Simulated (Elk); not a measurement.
# Optical spectrum of Se, level by level

How far do the settings move the optical read-outs of Se?

Main program and level: Elk 11.2.3 (patched build); DFT, LDA, all-electron APW+lo, Dirac cores, scalar-relativistic bands, independent-particle optical response without local fields.

Report form: the programs' logs are mostly left out.

### Step 1. The structure

It takes space group P3_121 (No. 152, trigonal). The conventional cell has a = 4.366 Å, b = 4.366 Å, c = 4.954 Å, α = 90.00°, β = 90.00°, γ = 120.00°. Se has 2 Se at 2.37 Å nearest.

### Step 2. Ground state

First the ground state: is it a metal or has it a gap?

This step: DFT, LDA, all-electron APW+lo, Dirac cores, scalar-relativistic bands, ground state (Elk 11.2.3 (patched build)).

elk.in

```
tasks
  0
  120

xctype
  3

nempty
  8

lorbcnd
  .true.

rgkmax
  7.0

swidth
  0.0018375

maxscl
  100

epsengy
  1e-05

sppath
  './'

avec
  8.2509222053 0.0000000000 0.0000000000
  -4.1254611027 7.1455082345 0.0000000000
  0.0000000000 0.0000000000 9.3609473309

atoms
  1
  'Se.in'
  3
  0.7746000000 0.7746000000 0.0000000000   0.000 0.000 0.000
  0.0000000000 0.2254000000 0.6666666667   0.000 0.000 0.000
  0.2254000000 0.0000000000 0.3333333333   0.000 0.000 0.000

ngridk
  5 5 4

vkloff
  0.5000 0.5000 0.5000
```

Started as:

```console
$ OMP_NUM_THREADS=2 elk
```

Run time: 60 s. Hardware: 2 threads of Arm Neoverse V2, shared host; peak memory 0.09 GiB; 2 min of CPU time.

This step gave:

```
total energy           : -7281 Ha
Fermi energy           : 4.266 eV
DOS at the Fermi level : 4.31e-6 states/eV/cell
gap on the k-mesh      : 1.404 eV
direct gap on the mesh : 1.572 eV
```

There is a gap, 1.40 eV on this mesh (points off the mesh can give less), so no carriers' term is needed.

### Step 3. Independent particles

With the density converged, the vertical transitions are summed over the zone.

This step: DFT, LDA, all-electron APW+lo, Dirac cores, scalar-relativistic bands, independent-particle optical response without local fields (Elk 11.2.3 (patched build)).

elk.in: that of step 2 with these lines changed.

```diff
@@ -1,4 +1,7 @@
 tasks
-  0
-  120
+  121
+
+optcomp
+  1 1
+  3 3
 
@@ -17,9 +20,7 @@
 swidth
-  0.0018375
+  0.0110248
 
-maxscl
-  100
-
-epsengy
-  1e-05
+wplot
+  400 100 0
+  0.0 1.10248
```

Started as:

```console
$ OMP_NUM_THREADS=2 elk
```

Run time: 0.88 s. Hardware: 2 threads; peak memory 0.03 GiB.

This step gave:

- electronic dielectric constant ε∞, mean over x, y and z (by symmetry where fewer were run): 12.82

Sum at mesh points, not converged in k; values under the direct gap are tails of Lorentzian lines. The Im ε by photon energy; read off at these points:

```csv
photon energy (eV),E ∥ x,E ∥ z
0.00,0,0
0.50,0.473,0.658
1.00,1.48,1.93
1.50,5.53,6.51
2.00,6.17,9.81
2.50,11.0,20.5
2.78,12.9,24.7
3.00,12.0,23.7
3.50,9.76,17.2
4.00,7.53,10.7
4.50,5.37,6.91
5.00,4.22,5.96
5.50,3.72,5.30
6.00,3.97,5.24
6.50,4.36,6.53
7.00,4.26,6.58
7.50,4.33,5.55
8.00,4.73,4.80
8.50,4.71,3.42
9.00,4.69,2.94
9.50,3.78,2.28
10.00,3.61,2.03
10.50,3.39,1.79
11.00,3.21,1.56
11.50,2.67,1.25
12.00,2.20,1.18
12.50,1.83,1.05
13.00,1.44,0.997
13.50,1.26,0.905
14.00,1.07,0.703
14.50,0.948,0.645
15.00,0.909,0.627
15.50,0.810,0.614
16.00,0.716,0.578
16.50,0.698,0.535
17.00,0.572,0.517
17.50,0.504,0.466
18.00,0.463,0.403
18.50,0.391,0.329
19.00,0.342,0.278
19.50,0.325,0.253
20.00,0.303,0.234
```

The Im ε (E ∥ x) has its highest peak at 2.77 eV. 

### Step 4. RPA with local fields

Local fields let the induced charge screen the field inside the cell, which as a rule lowers ε, most along directions where the density is uneven.

This step: DFT, LDA, all-electron APW+lo, Dirac cores, scalar-relativistic bands, RPA, optical limit (Elk 11.2.3 (patched build)).

elk.in: that of step 3 with these lines changed.

```diff
@@ -1,3 +1,9 @@
 tasks
-  121
+  320
+
+fxctype
+  1
+
+gmaxrf
+  1.5
```

Started as:

```console
$ OMP_NUM_THREADS=2 elk
```

Wall time 34 s (2 threads); peak memory 0.06 GiB; 67 s of CPU time.

Numbers from this step:

```
electronic dielectric constant ε∞, mean over x, y and z (by symmetry where fewer were run) : 11.34
```

The runs together, line E ∥ x. Im ε, E ∥ x against photon energy; read off at these points:

```csv
photon energy (eV),base run,RPA with local fields
0.00,0,-
0.50,0.473,0.416
1.00,1.48,1.30
1.50,5.53,4.89
2.00,6.17,5.70
2.50,11.0,9.78
2.78,12.9,11.2
3.00,12.0,10.5
3.50,9.76,8.09
4.00,7.53,6.07
4.50,5.37,4.11
5.00,4.22,2.83
5.50,3.72,2.18
6.00,3.97,1.91
6.50,4.36,2.02
7.00,4.26,2.15
7.50,4.33,2.33
8.00,4.73,2.74
8.50,4.71,3.03
9.00,4.69,3.32
9.50,3.78,3.47
10.00,3.61,3.21
10.50,3.39,2.95
11.00,3.21,3.20
11.50,2.67,2.91
12.00,2.20,2.58
12.50,1.83,2.26
13.00,1.44,1.80
13.50,1.26,1.57
14.00,1.07,1.40
14.50,0.948,1.15
15.00,0.909,1.10
15.50,0.810,0.974
16.00,0.716,0.853
16.50,0.698,0.783
17.00,0.572,0.726
17.50,0.504,0.657
18.00,0.463,0.687
18.50,0.391,0.687
19.00,0.342,0.612
19.50,0.325,0.558
20.00,0.303,0.531
```

ε∞ goes from 12.8 to 11.3, at 1.5 times the base run's time with the bands' step included (this step alone took 34 s, against 0.88 s).

### Step 5. Scissors of 2 eV

The gap is opened by hand; the transitions move up and the static response falls.

This step: DFT, LDA, all-electron APW+lo, Dirac cores, scalar-relativistic bands, independent-particle optical response without local fields (Elk 11.2.3 (patched build)).

elk.in: that of step 4 with these lines changed.

```diff
@@ -1,9 +1,3 @@
 tasks
-  320
-
-fxctype
-  1
-
-gmaxrf
-  1.5
+  121
 
@@ -32,2 +26,5 @@
 
+scissor
+  0.073499
+
 sppath
```

Started as:

```console
$ OMP_NUM_THREADS=2 elk
```

It took 0.88 s on 2 threads; peak memory 0.04 GiB; 1.7 s of CPU time.

Numbers from this step:

| Property | Result |
| --- | --- |
| electronic dielectric constant ε∞, mean over x, y and z (by symmetry where fewer were run) | 8.373 |

The runs together, line E ∥ x. Table of Im ε, E ∥ x by photon energy; read off at these points:

```csv
photon energy (eV),base run,scissors of 2 eV
0.00,0,0
0.50,0.473,0.0689
1.00,1.48,0.149
1.50,5.53,0.255
2.00,6.17,0.424
2.50,11.0,0.753
2.78,12.9,1.13
3.00,12.0,1.67
3.50,9.76,5.66
4.00,7.53,6.28
4.50,5.37,11.1
4.80,4.59,13.0
5.00,4.22,12.1
5.50,3.72,9.82
6.00,3.97,7.58
6.50,4.36,5.41
7.00,4.26,4.26
7.50,4.33,3.75
8.00,4.73,4.00
8.50,4.71,4.38
9.00,4.69,4.28
9.50,3.78,4.35
10.00,3.61,4.75
10.50,3.39,4.73
11.00,3.21,4.70
11.50,2.67,3.79
12.00,2.20,3.62
12.50,1.83,3.40
13.00,1.44,3.22
13.50,1.26,2.67
14.00,1.07,2.21
14.50,0.948,1.83
15.00,0.909,1.45
15.50,0.810,1.26
16.00,0.716,1.08
16.50,0.698,0.953
17.00,0.572,0.914
17.50,0.504,0.814
18.00,0.463,0.720
18.50,0.391,0.701
19.00,0.342,0.575
19.50,0.325,0.507
20.00,0.303,0.466
```

ε∞ goes from 12.8 to 8.37, at about the same cost with the bands' step included (this step alone took 0.88 s, against 0.88 s).

### Step 6. RPA-bootstrap kernel with scissors of 1.5 eV

The RPA-bootstrap kernel takes its long-range strength once from the RPA dielectric constant, with no iteration.

This step: DFT, LDA, all-electron APW+lo, Dirac cores, scalar-relativistic bands, linear-response TDDFT with the rbo kernel, optical limit (Elk 11.2.3 (patched build)).

elk.in: that of step 5 with these lines changed.

```diff
@@ -1,3 +1,9 @@
 tasks
-  121
+  320
+
+fxctype
+  212
+
+gmaxrf
+  1.5
 
@@ -27,3 +33,3 @@
 scissor
-  0.073499
+  0.055124
```

Started as:

```console
$ OMP_NUM_THREADS=2 elk
```

Run time: 34 s. Hardware: 2 threads; peak memory 0.06 GiB.

The run ended with an error.

The program's message: “Error(genvfxc): fxctype not defined : 212 0 0”

### Step 7. One more variant

In this try the input is made faulty on purpose, to show what that does.

This step: DFT, LDA, all-electron APW+lo, Dirac cores, scalar-relativistic bands, independent-particle optical response without local fields (Elk 11.2.3 (patched build)).

elk.in: that of step 6 with these lines changed.

```diff
@@ -1,9 +1,3 @@
 tasks
-  320
-
-fxctype
-  212
-
-gmaxrf
-  1.5
+  121
 
@@ -26,3 +20,3 @@
 swidth
-  0.0110248
+  0.0003675
 
@@ -31,5 +25,2 @@
   0.0 1.10248
-
-scissor
-  0.055124
```

Started as:

```console
$ OMP_NUM_THREADS=2 elk
```

Elapsed: 0.88 s, on 2 threads; peak memory 0.04 GiB.

The run finished. A setting was moved off its sound value on purpose, so it serves as a test and not as the result.

The fault put into the input: a broadening far under the mesh's level spacing.

The cure is to go back to the base run's input.

ε∞ goes from 12.8 to 13.0, at about the same cost with the bands' step included (this step alone took 0.88 s, against 0.88 s). The lines are 0.01 eV wide here and 0.3 eV there, which moves peaks by itself.

The Im ε, E ∥ x has structure finer than the step of the table below, so its rows give means over 0.5 eV, whole bins alone (the curve runs from 0 to 20.5 eV). Peaks (eV: height): sound run 2.77: 12.9; this run 1.57: 81.3, 2.92: 24.5, 3.45: 18.3.

The runs together, line E ∥ x. Im ε, E ∥ x against photon energy; means over each step:

```csv
photon energy (eV),sound run,this run
0.5,0.490,0.0174
1.0,1.61,0.0683
1.5,5.13,14.1
2.0,6.54,4.19
2.5,10.9,11.3
3.0,11.9,15.6
3.5,9.69,9.41
4.0,7.52,7.55
4.5,5.45,5.92
5.0,4.28,4.24
5.5,3.79,3.05
6.0,4.00,4.17
6.5,4.32,4.49
7.0,4.26,4.52
7.5,4.38,3.58
8.0,4.70,5.68
8.5,4.70,6.17
9.0,4.59,5.21
9.5,3.84,3.49
10.0,3.59,3.75
10.5,3.40,3.36
11.0,3.19,3.08
11.5,2.67,2.73
12.0,2.23,2.25
12.5,1.82,1.98
13.0,1.45,1.56
13.5,1.25,1.24
14.0,1.07,0.878
14.5,0.954,0.931
15.0,0.908,0.933
15.5,0.806,0.827
16.0,0.719,0.557
16.5,0.686,0.760
17.0,0.577,0.565
17.5,0.507,0.452
18.0,0.461,0.476
18.5,0.392,0.363
19.0,0.343,0.333
19.5,0.324,0.270
20.0,0.301,0.276
```

### Step 8. Cost and result

Missteps, static runs and runs along another axis are left out of this table.

Times include the step that made the bands; memory is that of the last step alone.

Times are for 2 threads of Arm Neoverse V2, shared host. The series side by side:

```csv
no.,run,"electronic dielectric constant ε∞, mean over x, y and z (by symmetry where fewer were run)",time,memory (GiB)
1,independent particles,12.82,61 s,0.03
2,RPA with local fields,11.34,94 s,0.06
3,scissors of 2 eV,8.373,61 s,0.04
```

### Step 9. What came out

| Property | Result |
| --- | --- |
| electronic dielectric constant ε∞, mean over x, y and z (by symmetry where fewer were run) (independent particles) | 12.8 |

In words: ε∞, missteps apart, moves most in “scissors of 2 eV” (-35 %) and “RPA with local fields” (-12 %). On the mesh the gap is 1.40 eV and the least direct gap 1.57 eV, so on this mesh the band edges lie at different points. Across the runs of step 8 the electronic dielectric constant ε∞, mean over x, y and z (by symmetry where fewer were run) runs from 8.37 (scissors of 2 eV) to 12.8 (independent particles), while the wall time spans a factor of 1.5. In the base spectrum excitons and phonon-assisted transitions are missing, and so are local fields; LDA gaps are as a rule too small, which pulls the onset down and ε∞ up. The curves end at 20 eV, about where the summed bands run out. The mesh misses the corner K of the hexagonal zone, so gaps read from it can be too wide where band edges lie there. In the base run the sum runs over mesh points 0.33 Å⁻¹ apart with no interpolation, so peaks are partly noise of the mesh, and static values can be far off. The mesh is shifted off Γ, so gaps read from it can miss the band edges. Besides steps told in other documents, this task had 1 step that the program refused or didn't finish; those not told in a step above aren't shown.

[Machine, clock and banner lines and Python warnings are left out of the logs.]

[Logs are printed without paths, hosts, clocks, repeated set-up lines and the standing remarks that a program may print on its own settings, such as how far it seeks lower states.]

[Hosts, paths, dates, database ids (printed as entryN), source tags and the programs' standing remarks are cut or masked in the printed files.]
